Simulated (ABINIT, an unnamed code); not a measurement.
# HfO2 (Fm-3m): elastic constants by linear response, part 3 of 3

Wanted: the second derivatives of the energy of HfO2 (Fm-3m) by strain, field and displacement.

ABINIT 10.8.3; DFT LDA, scalar-relativistic, plane waves, PseudoDojo norm-conserving pseudopotentials.

So far. Step 5 (Zone-centre response): The acoustic modes at Γ come out as far as 2.1 cm⁻¹ from zero, where they should vanish, a small numerical error; the Born charges miss their sum rule by 6.5e-4 e, which is good. Step 6 (Modes with the sum rule): The rule moves no optical mode by more than 0.1 cm⁻¹.

**8. Finite strains in the unnamed code**

Finite strains of the cell give the same constants by another road.

This step: DFT LDA, scalar-relativistic, plane waves, PseudoDojo norm-conserving pseudopotentials (unnamed code).

Contents of input.yaml:

```yaml
crystal:
  lattice:
    - [-2.4810080164, 0.0, 2.4810080164]
    - [0.0, 2.4810080164, 2.4810080164]
    - [-2.4810080164, 2.4810080164, 0.0]
  atoms:
    - { symbol: Hf, position: [0.0, 0.0, 0.0] }
    - { symbol: O, position: [0.75, 0.75, 0.75] }
    - { symbol: O, position: [0.25, 0.25, 0.25] }
kpoints:
  mp_grid: { grid: [8, 8, 8] }
hamiltonian:
  xc: lda
  pseudopotentials: { kind: nc, accuracy: standard }
scf:
  occupations: { method: fixed }
output:
  forces: true
  stress: true
  eigenvalues: true
basis:
  ecutwfc: 1197.301
elastic:
  mode: relaxed_ion
```

Launch:

```console
$ dft run input.yaml --threads 4 --pin off --max-ram 8192MiB --backend cpu --events-out ev --progress --plain --runs-dir out
```

Log:

```text
Engine: dft, x86_64-unknown-linux-gnu
Pseudopotentials: kind: nc
Pseudopotential: Hf, nc, valence charge 12, recommended cutoff 789.130201 eV (normal), Hf.nc.paw (PseudoDojo's, or run here from an input of PseudoDojo's; its table is named by hamiltonian.pseudopotentials.accuracy)
Pseudopotential: O, nc, valence charge 6, recommended cutoff 1142.878222 eV (normal), O.nc.paw (PseudoDojo's, or run here from an input of PseudoDojo's; its table is named by hamiltonian.pseudopotentials.accuracy)
Functional definition: SPW92
  exchange = slater_x
  correlation = pw_c
Crystal: 3 atoms, lattice volume = 30.543 Å³
Basis set: ecut = 1197.301 eV, 2837 PW (Γ)
Bands: 16, of which v1, the nominal top of the filled ones, is band 12 counted from 1 (11 counted from 0)
Symmetry: 48 space group operations
Space group: Fm-3m (ITA 225), of the structure as read, at distance tolerance 3.1e-5 Å
k-points: 29 of 512
Non-local potential: Hf, projectors of the file, l = 0: 2, l = 1: 2, l = 2: 2, l = 3: 2
Non-local potential: O, projectors of the file, l = 0: 2, l = 1: 2, l = 2: 1
Initial density: superposition of atomic densities (chi_scale 0.1, normalization cell, long waves kept (reshape's long-wave potential 0.00 eV rms))
Initial wavefunctions: pseudopotential atomic-orbital guess
Functional: x = slater, c = lda
SCF iter   1: F=—  HF=-2441.591676 eV  |F-HF|=—  |Δ(HF+E_count)|=         —  Δρ=7.00e-2  dr2=1.35e0  ethr=3.10e-3  ⟨swp⟩=5.2  Hψ=2295  notcnv=0  defer=57
preconditioner: auto → none  [insulator: Δε(μ)=4.454 eV  Ē_g=19.702 eV  n_scr=14 (ndim 8)  ℏωp=31.5 eV  f_vac=0.000  ε∞_Penn≈3.6]
SCF iter   2: F=—  HF=-2441.226611 eV  |F-HF|=—  |Δ(HF+E_count)|=   3.65e-1  Δρ=4.38e-2  dr2=2.97e-1  ethr=3.10e-3  ⟨swp⟩=2.3  Hψ=984  notcnv=0  defer=57
SCF iter   3: F=—  HF=-2441.156611 eV  |F-HF|=—  |Δ(HF+E_count)|=   7.00e-2  Δρ=1.53e-2  dr2=6.78e-2  ethr=1.24e-3  ⟨swp⟩=2.9  Hψ=944  notcnv=0  defer=58
SCF iter   4: F=—  HF=-2441.140720 eV  |F-HF|=—  |Δ(HF+E_count)|=   1.59e-2  Δρ=3.07e-3  dr2=2.02e-3  ethr=2.83e-4  ⟨swp⟩=2.1  Hψ=734  notcnv=0  defer=58
SCF iter   5: F=—  HF=-2441.140476 eV  |F-HF|=—  |Δ(HF+E_count)|=   2.44e-4  Δρ=3.68e-4  dr2=2.58e-5  ethr=8.40e-6  ⟨swp⟩=3.4  Hψ=959  notcnv=0  defer=58
SCF iter   6: F=—  HF=-2441.140475 eV  |F-HF|=—  |Δ(HF+E_count)|=   1.46e-6  Δρ=6.56e-5  dr2=2.61e-7  ethr=1.08e-7  ⟨swp⟩=2.6  Hψ=844  notcnv=0  defer=58
SCF iter   7: F=—  HF=-2441.140479 eV  |F-HF|=—  |Δ(HF+E_count)|=   4.13e-6  Δρ=5.32e-6  dr2=3.08e-9  ethr=1.09e-9  ⟨swp⟩=3.6  Hψ=1075  notcnv=0  defer=58
SCF iter   8: F=—  HF=-2441.140479 eV  |F-HF|=—  |Δ(HF+E_count)|=  3.56e-10  Δρ=3.26e-7  dr2=1.35e-11  ethr=1.28e-11  ⟨swp⟩=2.9  Hψ=881  notcnv=0  defer=58
SCF iter   9: F=—  HF=-2441.140479 eV  |F-HF|=—  |Δ(HF+E_count)|=  4.09e-12  Δρ=6.53e-8  dr2=6.68e-13  ethr=5.63e-14 (applied; sched 1.00e-12)  ⟨swp⟩=3.1  Hψ=985  notcnv=0  defer=58
SCF iter  10: F=-2441.140479 eV  HF=-2441.140479 eV  |F-HF|=4.55e-13  |Δ(HF+E_count)|=  4.55e-13  Δρ=2.78e-9  dr2=1.27e-15  ethr=1.00e-12  ⟨swp⟩=11.0  Hψ=3180  notcnv=0
SCF 1 converged in 10 iterations: F = -2441.140479 eV  dr2 = 1.27e-15
Crystal: 3 atoms, lattice volume = 30.421 Å³
Basis set: ecut = 1197.301 eV, 2821 PW (Γ)
Symmetry: 16 space group operations
k-points: 59 of 512
Initial density: handed on by an earlier stage of this run
Initial wavefunctions: those handed on with the density
iter 1 solved again at ethr=8.67e-7 eV; its pass at ethr=3.10e-3 eV (dr2=2.08e-4 eV) is discarded
SCF iter   1: F=—  HF=-2441.139543 eV  |F-HF|=—  |Δ(HF+E_count)|=         —  Δρ=8.89e-4  dr2=1.57e-4  ethr=8.67e-7  ⟨swp⟩=3.4  Hψ=6009  notcnv=0  defer=117
preconditioner: auto → none  [insulator: Δε(μ)=3.784 eV  Ē_g=19.388 eV  n_scr=14 (ndim 8)  ℏωp=31.6 eV  f_vac=0.015  ε∞_Penn≈3.7]
SCF iter   2: F=—  HF=-2441.139506 eV  |F-HF|=—  |Δ(HF+E_count)|=   3.70e-5  Δρ=4.14e-4  dr2=3.42e-5  ethr=6.56e-7  ⟨swp⟩=2.2  Hψ=1425  notcnv=0  defer=115
SCF iter   3: F=—  HF=-2441.139497 eV  |F-HF|=—  |Δ(HF+E_count)|=   8.69e-6  Δρ=1.69e-4  dr2=4.31e-6  ethr=1.43e-7  ⟨swp⟩=2.7  Hψ=1492  notcnv=0  defer=113
SCF iter   4: F=—  HF=-2441.139494 eV  |F-HF|=—  |Δ(HF+E_count)|=   2.97e-6  Δρ=5.14e-5  dr2=3.06e-7  ethr=1.80e-8  ⟨swp⟩=3.1  Hψ=1565  notcnv=0  defer=113
SCF iter   5: F=—  HF=-2441.139501 eV  |F-HF|=—  |Δ(HF+E_count)|=   7.34e-6  Δρ=8.69e-6  dr2=1.00e-8  ethr=1.28e-9  ⟨swp⟩=2.6  Hψ=1535  notcnv=0  defer=112
SCF iter   6: F=—  HF=-2441.139501 eV  |F-HF|=—  |Δ(HF+E_count)|=  7.42e-10  Δρ=9.93e-7  dr2=1.14e-10  ethr=4.17e-11  ⟨swp⟩=2.5  Hψ=1610  notcnv=0  defer=112
SCF iter   7: F=—  HF=-2441.139501 eV  |F-HF|=—  |Δ(HF+E_count)|=  2.77e-11  Δρ=1.65e-7  dr2=3.10e-12  ethr=4.76e-13 (applied; sched 1.00e-12)  ⟨swp⟩=2.6  Hψ=1765  notcnv=0  defer=112
SCF iter   8: F=—  HF=-2441.139501 eV  |F-HF|=—  |Δ(HF+E_count)|=  4.55e-13  Δρ=3.62e-8  dr2=1.42e-13  ethr=1.29e-14 (applied; sched 1.00e-12)  ⟨swp⟩=2.5  Hψ=1677  notcnv=0  defer=112
SCF iter   9: F=-2441.139501 eV  HF=-2441.139501 eV  |F-HF|=0.00e0  |Δ(HF+E_count)|=  4.55e-13  Δρ=2.63e-9  dr2=9.22e-16  ethr=1.00e-12  ⟨swp⟩=5.5  Hψ=4024  notcnv=0
SCF 2 converged in 9 iterations: F = -2441.139501 eV  dr2 = 9.22e-16
Crystal: 3 atoms, lattice volume = 30.665 Å³
Basis set: ecut = 1197.301 eV, 2887 PW (Γ)
iter 1 solved again at ethr=9.23e-11 eV; its pass at ethr=3.10e-3 eV (dr2=2.21e-8 eV) is discarded
SCF iter   1: F=—  HF=-2441.139517 eV  |F-HF|=—  |Δ(HF+E_count)|=         —  Δρ=1.07e-5  dr2=1.95e-8  ethr=9.23e-11  ⟨swp⟩=3.3  Hψ=5679  notcnv=0  defer=112
preconditioner: auto → none  [insulator: Δε(μ)=3.770 eV  Ē_g=19.325 eV  n_scr=14 (ndim 8)  ℏωp=31.5 eV  f_vac=0.017  ε∞_Penn≈3.6]
SCF iter   2: F=—  HF=-2441.139517 eV  |F-HF|=—  |Δ(HF+E_count)|=   4.45e-9  Δρ=5.05e-6  dr2=3.72e-9  ethr=8.13e-11  ⟨swp⟩=2.0  Hψ=1420  notcnv=0  defer=111
SCF iter   3: F=—  HF=-2441.139517 eV  |F-HF|=—  |Δ(HF+E_count)|=  6.18e-10  Δρ=2.66e-6  dr2=1.21e-9  ethr=1.55e-11  ⟨swp⟩=3.0  Hψ=1626  notcnv=0  defer=107
SCF iter   4: F=—  HF=-2441.139517 eV  |F-HF|=—  |Δ(HF+E_count)|=  2.36e-10  Δρ=4.73e-7  dr2=1.56e-11  ethr=5.06e-12  ⟨swp⟩=2.4  Hψ=1422  notcnv=0  defer=106
SCF iter   5: F=—  HF=-2441.139517 eV  |F-HF|=—  |Δ(HF+E_count)|=  4.55e-13  Δρ=6.64e-8  dr2=4.28e-13  ethr=6.48e-14 (applied; sched 1.00e-12)  ⟨swp⟩=3.1  Hψ=1772  notcnv=0  defer=105
SCF iter   6: F=-2441.139517 eV  HF=-2441.139517 eV  |F-HF|=4.55e-13  |Δ(HF+E_count)|=    0.00e0  Δρ=6.35e-9  dr2=6.21e-15  ethr=1.00e-12  ⟨swp⟩=6.1  Hψ=4368  notcnv=0
SCF 3 converged in 6 iterations: F = -2441.139517 eV  dr2 = 6.21e-15
Crystal: 3 atoms, lattice volume = 30.604 Å³
[...]
relax step   1: F+E_penalty+E_count = -2441.14043384 eV  Δ(F+E_penalty+E_count) = +0.000e0 eV  max|allowed force component| = 1.777e-2 eV/Å  Δτ_max = 0.0000 Å  (9 SCF iters, accepted)
[...]
relax step   2: F+E_penalty+E_count = -2441.14044820 eV  Δ(F+E_penalty+E_count) = -1.436e-5 eV  max|allowed force component| = 2.088e-6 eV/Å  Δτ_max = 0.0008 Å  (7 SCF iters, accepted)
[...]
relax step   1: F+E_penalty+E_count = -2441.14043384 eV  Δ(F+E_penalty+E_count) = +0.000e0 eV  max|allowed force component| = 1.777e-2 eV/Å  Δτ_max = 0.0000 Å  (9 SCF iters, accepted)
[...]
relax step   2: F+E_penalty+E_count = -2441.14044820 eV  Δ(F+E_penalty+E_count) = -1.436e-5 eV  max|allowed force component| = 3.072e-8 eV/Å  Δτ_max = 0.0008 Å  (7 SCF iters, accepted)
[...]
relax step   1: F+E_penalty+E_count = -2441.14029831 eV  Δ(F+E_penalty+E_count) = +0.000e0 eV  max|allowed force component| = 3.555e-2 eV/Å  Δτ_max = 0.0000 Å  (10 SCF iters, accepted)
iter 1 solved again at ethr=4.51e-8 eV; its pass at ethr=3.10e-3 eV (dr2=1.08e-5 eV) is discarded
SCF iter   1: F=—  HF=-2441.140353 eV  |F-HF|=—  |Δ(HF+E_count)|=         —  Δρ=1.80e-4  dr2=9.89e-6  ethr=4.51e-8  ⟨swp⟩=2.1  Hψ=7643  notcnv=0  defer=188
SCF iter   2: F=—  HF=-2441.140348 eV  |F-HF|=—  |Δ(HF+E_count)|=   4.62e-6  Δρ=6.37e-5  dr2=6.25e-7  ethr=4.12e-8  ⟨swp⟩=2.0  Hψ=2202  notcnv=0  defer=166
SCF iter   3: F=—  HF=-2441.140356 eV  |F-HF|=—  |Δ(HF+E_count)|=   7.64e-6  Δρ=1.72e-5  dr2=2.57e-8  ethr=2.61e-9  ⟨swp⟩=2.6  Hψ=2754  notcnv=0  defer=158
SCF iter   4: F=—  HF=-2441.140356 eV  |F-HF|=—  |Δ(HF+E_count)|=   1.37e-9  Δρ=2.14e-6  dr2=6.15e-10  ethr=1.07e-10  ⟨swp⟩=2.3  Hψ=2338  notcnv=0  defer=157
SCF iter   5: F=—  HF=-2441.140356 eV  |F-HF|=—  |Δ(HF+E_count)|=  5.37e-11  Δρ=1.36e-6  dr2=4.29e-10  ethr=2.56e-12  ⟨swp⟩=3.3  Hψ=3139  notcnv=0  defer=157
SCF iter   6: F=—  HF=-2441.140356 eV  |F-HF|=—  |Δ(HF+E_count)|=  1.13e-10  Δρ=3.00e-7  dr2=6.89e-12  ethr=1.79e-12  ⟨swp⟩=2.1  Hψ=2234  notcnv=0  defer=156
SCF iter   7: F=—  HF=-2441.140356 eV  |F-HF|=—  |Δ(HF+E_count)|=  2.27e-12  Δρ=8.22e-8  dr2=8.40e-13  ethr=2.87e-14 (applied; sched 1.00e-12)  ⟨swp⟩=3.0  Hψ=3017  notcnv=0  defer=155
SCF iter   8: F=—  HF=-2441.140356 eV  |F-HF|=—  |Δ(HF+E_count)|=  4.55e-13  Δρ=3.15e-8  dr2=1.16e-13  ethr=3.50e-15 (applied; sched 1.00e-12)  ⟨swp⟩=2.5  Hψ=2565  notcnv=0  defer=155
SCF iter   9: F=-2441.140356 eV  HF=-2441.140356 eV  |F-HF|=9.09e-13  |Δ(HF+E_count)|=    0.00e0  Δρ=4.54e-9  dr2=2.71e-15  ethr=1.00e-12  ⟨swp⟩=5.1  Hψ=6263  notcnv=0
SCF 17 converged in 9 iterations: F = -2441.140356 eV  dr2 = 2.71e-15
relax step   2: F+E_penalty+E_count = -2441.14035576 eV  Δ(F+E_penalty+E_count) = -5.745e-5 eV  max|allowed force component| = 2.053e-6 eV/Å  Δτ_max = 0.0016 Å  (9 SCF iters, accepted)
iter 1 solved again at ethr=1.00e-12 eV; its pass at ethr=3.10e-3 eV (dr2=7.50e-14 eV) is discarded
SCF iter   1: F=—  HF=-2441.140356 eV  |F-HF|=—  |Δ(HF+E_count)|=         —  Δρ=4.16e-9  dr2=2.29e-15  ethr=1.00e-12  ⟨swp⟩=2.3  Hψ=7702  notcnv=0  defer=120
SCF iter   2: F=-2441.140356 eV  HF=-2441.140356 eV  |F-HF|=0.00e0  |Δ(HF+E_count)|=    0.00e0  Δρ=1.40e-9  dr2=3.20e-16  ethr=1.00e-12  ⟨swp⟩=6.7  Hψ=7364  notcnv=0
SCF 18 converged in 2 iterations: F = -2441.140356 eV  dr2 = 3.20e-16
SCF converged after 10 iterations
Free energy (F): -2441.140479 eV
Harris-Foulkes:  -2441.140479 eV  (|F-HF|=4.55e-13)
Internal energy: -2441.140479 eV  (E = F + TS)
E sigma→0 (E₀):  -2441.140479 eV
Fermi energy:    13.049943 eV
--- Per-component energies (eV) ---
  E_band       = -89.934291
  E_kinetic    = 1005.551978
  E_local      = -1227.869055  (includes V_loc(G=0)·N_el)
  E_nonlocal   = -79.178543
  E_hartree    = 359.778347
  E_xc         = -613.504460
  E_vxc        = -507.995367  (∫ρ·V_xc dr)
  E_ewald      = -1885.918747
  E_smearing   = -0.000000  (= −TS)
  E_closure    = -0.000000  (closes the sum)
  Σ components = -2441.140479   (vs F -2441.140479, Δ=0.00e0)
--- Forces (eV/Å), atoms counted from 1 ---
  atom   1  Hf     0.00000000     0.00000000    -0.00000000
  atom   2  O      0.00000000    -0.00000000    -0.00000000
  atom   3  O      0.00000000     0.00000000     0.00000000
  max |Σ_I F_I| component: 9.25e-18 eV/Å
--- Stress (GPa, compression-positive) ---
        0.002672       0.000000       0.000000
        0.000000       0.002672      -0.000000
        0.000000      -0.000000       0.002672
  P = ⅓ Tr σ = 0.0027 GPa (0.027 kbar)
--- Band table (eV; the first three rows and the last of 29) ---
  k-point 0: bands = [... 8 lower, 7.2398, 12.4023, 12.4023, 12.4023, 16.9473, 16.9473, 19.2732, 24.2736]
  k-point 1: bands = [... 8 lower, 7.7267, 11.9410, 12.0817, 12.0817, 17.2866, 17.2866, 19.8621, 23.4604]
  k-point 2: bands = [... 8 lower, 8.8303, 11.0105, 11.5213, 11.5213, 17.7853, 17.7853, 20.3966, 22.8877]
  k-point 28: bands = [... 8 lower, 10.3253, 10.3253, 11.5206, 12.8192, 17.9936, 18.3973, 20.7064, 20.7064]
--- Elastic constants: 2 strain directions × 4 members + reference (group order 48) ---
  dense FFT box of the reference and of every strained cell: 40×40×40
  strains applied: 11, 23; error gains: componentwise 1.00 (the most a stress slope's error grows in a printed constant), spectral 1.73 (1 for all six strains in a standard setting)
  C = ∂σ_k/∂η_j (tension-positive GPa; Voigt order 11 22 33 23 13 12):
       635.953    121.120    121.120     -0.000      0.000     -0.000
       121.120    635.953    121.120      0.000      0.000     -0.000
       121.120    121.120    635.953     -0.000      0.000     -0.000
        -0.000      0.000     -0.000     80.760     -0.000     -0.000
        -0.000      0.000      0.000      0.000     80.760     -0.000
         0.000     -0.000      0.000     -0.000      0.000     80.760
  reference stress σ⁰ (GPa):     -0.003     -0.003     -0.003      0.000     -0.000     -0.000
  C* (energy form; C + prestress term) asymmetry max|C*_kj − C*_jk| = 8.527e-14 GPa — a small one proves nothing (zero by symmetry where the batch's group is 432, −43m or m−3m); a large one is finite-difference/SCF noise where every solve meets its electron count
  moduli (Voigt/Reuss/Hill, GPa): K = 292.73/292.73/292.73   G = 151.42/111.32/131.37   E = 342.83   ν = 0.305
  mechanically stable: yes (min eigenvalue of sym C = 80.76 GPa)
  strain η (Voigt 11):  stress-route row diagonal C_11 = 635.95 GPa, energy-path curvature d²(F+E_count+ΔE)/dδ²/Ω₀ = 635.95 GPa
    cells at ±δ against ±2δ: C11 635.96 and 635.99 GPa, apart by 0.00 % of the column's largest entry
         δ    σ_11 (GPa)             F (eV)   n_scf  n_hpsi   n_pw
    -4.000e-3      -2.5691       -2441.1395015       9   21996   2878   relax 0 steps, max|allowed force component| 2.78e-17 eV/Å
    -2.000e-3      -1.2802       -2441.1402347       3   14721   2884   relax 0 steps, max|allowed force component| 2.43e-17 eV/Å
     2.000e-3       1.2637       -2441.1402383       2   13562   2892   relax 0 steps, max|allowed force component| 2.54e-17 eV/Å
     4.000e-3       2.5189       -2441.1395169       6   17175   2900   relax 0 steps, max|allowed force component| 3.24e-17 eV/Å
  strain η (Voigt 23):  stress-route row diagonal C_44 = 80.76 GPa, energy-path curvature d²(F+E_count+ΔE)/dδ²/Ω₀ = 80.76 GPa
    cells at ±δ against ±2δ: C44 80.76 and 80.77 GPa, apart by 0.01 % of the column's largest entry
         δ    σ_23 (GPa)             F (eV)   n_scf  n_hpsi   n_pw
    -4.000e-3      -0.3231       -2441.1403558       2   16420   2885   relax 3 steps, max|allowed force component| 4.43e-8 eV/Å
    -2.000e-3      -0.1615       -2441.1404482       2   16758   2884   relax 2 steps, max|allowed force component| 2.09e-6 eV/Å
     2.000e-3       0.1615       -2441.1404482       2   16795   2884   relax 2 steps, max|allowed force component| 3.07e-8 eV/Å
     4.000e-3       0.3231       -2441.1403558       2   16498   2885   relax 2 steps, max|allowed force component| 2.05e-6 eV/Å
```

Elapsed: 35 s, on 4 threads of Intel Xeon at 2.70GHz, shared host; peak memory 0.51 GiB.

This step gave:

- pressure: 0.002672 GPa

The Voigt bulk modulus by finite strains is 292.7 GPa.

**9. Side by side**

The two runs side by side. Further quantities:

```csv
quantity,ABINIT,unnamed code
C11 (GPa),636,636
C12 (GPa),121.1,121.1
C13 (GPa),121.1,121.1
C22 (GPa),636,636
C23 (GPa),121.1,121.1
C33 (GPa),636,636
C44 (GPa),80.77,80.76
C55 (GPa),80.77,80.76
C66 (GPa),80.77,80.76
```

**10. What came out**

```
space group after relaxation                                           : Fm-3m
volume per atom                                                        : 10.2 Å³
highest optical zone-centre mode (no LO-TO term)                       : 611.5 cm⁻¹
lowest optical zone-centre mode                                        : 258.7 cm⁻¹
highest mode moved by the LO-TO term                                   : 645.2 cm⁻¹
mean high-frequency dielectric constant                                : 5.23
largest Born charge in size (third of the trace)                       : 5.55 e
mean static dielectric constant                                        : 32.5
C11, C33, C44, C12 (relaxed ions)                                      : 636.0, 636.0, 80.77, 121.1 GPa
imaginary optical modes at the zone centre (no q mesh in this session) : none
```

**Reading.** HfO2 (Fm-3m) has a bulk modulus of 292.7 GPa (Voigt mean, relaxed ions). With an inversion centre the piezoelectric tensor vanishes by symmetry. At the LDA level the optical modes of HfO2 (Fm-3m) at the zone centre (no LO-TO term) run from 259 to 611 cm⁻¹. Along the directions run, the highest mode that the macroscopic field moves lies at 645 cm⁻¹. Lattice motion raises the mean dielectric constant from 5.226 to 32.51. Letting the ions relax under strain lowers the stiffness by up to 38 GPa. Strain response and finite strains agree within 0.0 % of the largest constant. The Born charge of Hf is 5.545 e against a formal charge of +4: displacements drive charge along the bonds, a mark of mixed ionic and covalent bonding and of large LO-TO splittings. These are harmonic frequencies at zero temperature: anharmonic shifts and linewidths and thermal expansion are left out. Spin-orbit coupling is left out, which can matter for the heavy elements here.

[Host names and launcher messages were left out of these logs when they were recorded.]

[Logs are printed without paths, hosts, clocks, repeated set-up lines and the standing remarks that a program may print on its own settings, such as how far it seeks lower states.]

[Hosts, paths, dates, database ids (printed as entryN), source tags and the programs' standing remarks are cut or masked in the printed files.]
